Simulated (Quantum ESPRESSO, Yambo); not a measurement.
Two runs on MgO (Fm-3m).

It takes space group Fm-3m (No. 225, cubic). Conventional cell: a = 4.194 Å, b = 4.194 Å, c = 4.194 Å, α = 90.00°, β = 90.00°, γ = 90.00°. Nearest to Mg lie 6 O at 2.10 Å. Nearest to O lie 6 Mg at 2.10 Å. Farther neighbours and most contacts between anions are not listed.

```
Mg O
1.0
     0.00000    2.09700    2.09700
     2.09700    0.00000    2.09700
     2.09700    2.09700    0.00000
Mg O
1 1
Direct
  0.00000 0.00000 0.00000
  0.50000 0.50000 0.50000
```

The cell and positions are those that the Materials Project relaxed with its own functionals (PBE, PBE+U or r2SCAN), kept fixed.

The first (Yambo, G0W0 on PBE, norm-conserving files, 8×8×8 mesh, 96 bands, screening to 231.3 eV, Godby-Needs plasmon pole) moved the gap on the mesh from 4.89 eV to 7.17 eV.

**Question.** What gap does the second give (Yambo, G0W0 on PBE, norm-conserving files, 8×8×8 mesh, 225 bands, screening to 353.7 eV, Godby-Needs plasmon pole)?

7.26 eV, that is +0.08 eV from the first. More bands and a higher cutoff deepen the correlation part, unequally for the two edges.

In the G0W0 run levels were corrected at 1 k point alone, so a gap called «on the mesh» is the least over those, and an edge elsewhere would be missed.

Wall times in the study that this comes from, which may hold more runs than are used here (PBE, MgO, 2 atoms, k-mesh 8×8×8, cutoff 76 Ry), all on 8 MPI ranks of Arm Neoverse N1, shared host:

| program | run | bands | wall time |
| --- | --- | --- | --- |
| Quantum ESPRESSO's pw.x | SCF | – | 2.2 s |
| Quantum ESPRESSO's pw.x | states at fixed density | 225 | 29 s |

Each time is that of one step. Some steps read the files of earlier runs, which need not all be listed here.

[Paths, hosts, dates, memory and timing lines, banners, echoed tables and standing remarks are left out of the program output.]

[Logs are printed without paths, hosts, clocks, repeated set-up lines and the standing remarks that a program may print on its own settings, such as how far it seeks lower states.]

[Runs of the session that timed out or met a known fault of the program may be left out.]

[Hosts, paths, dates, database ids (printed as entryN), source tags and the programs' standing remarks are cut or masked in the printed files.]

[This study's Quantum ESPRESSO runs used version 7.5.]
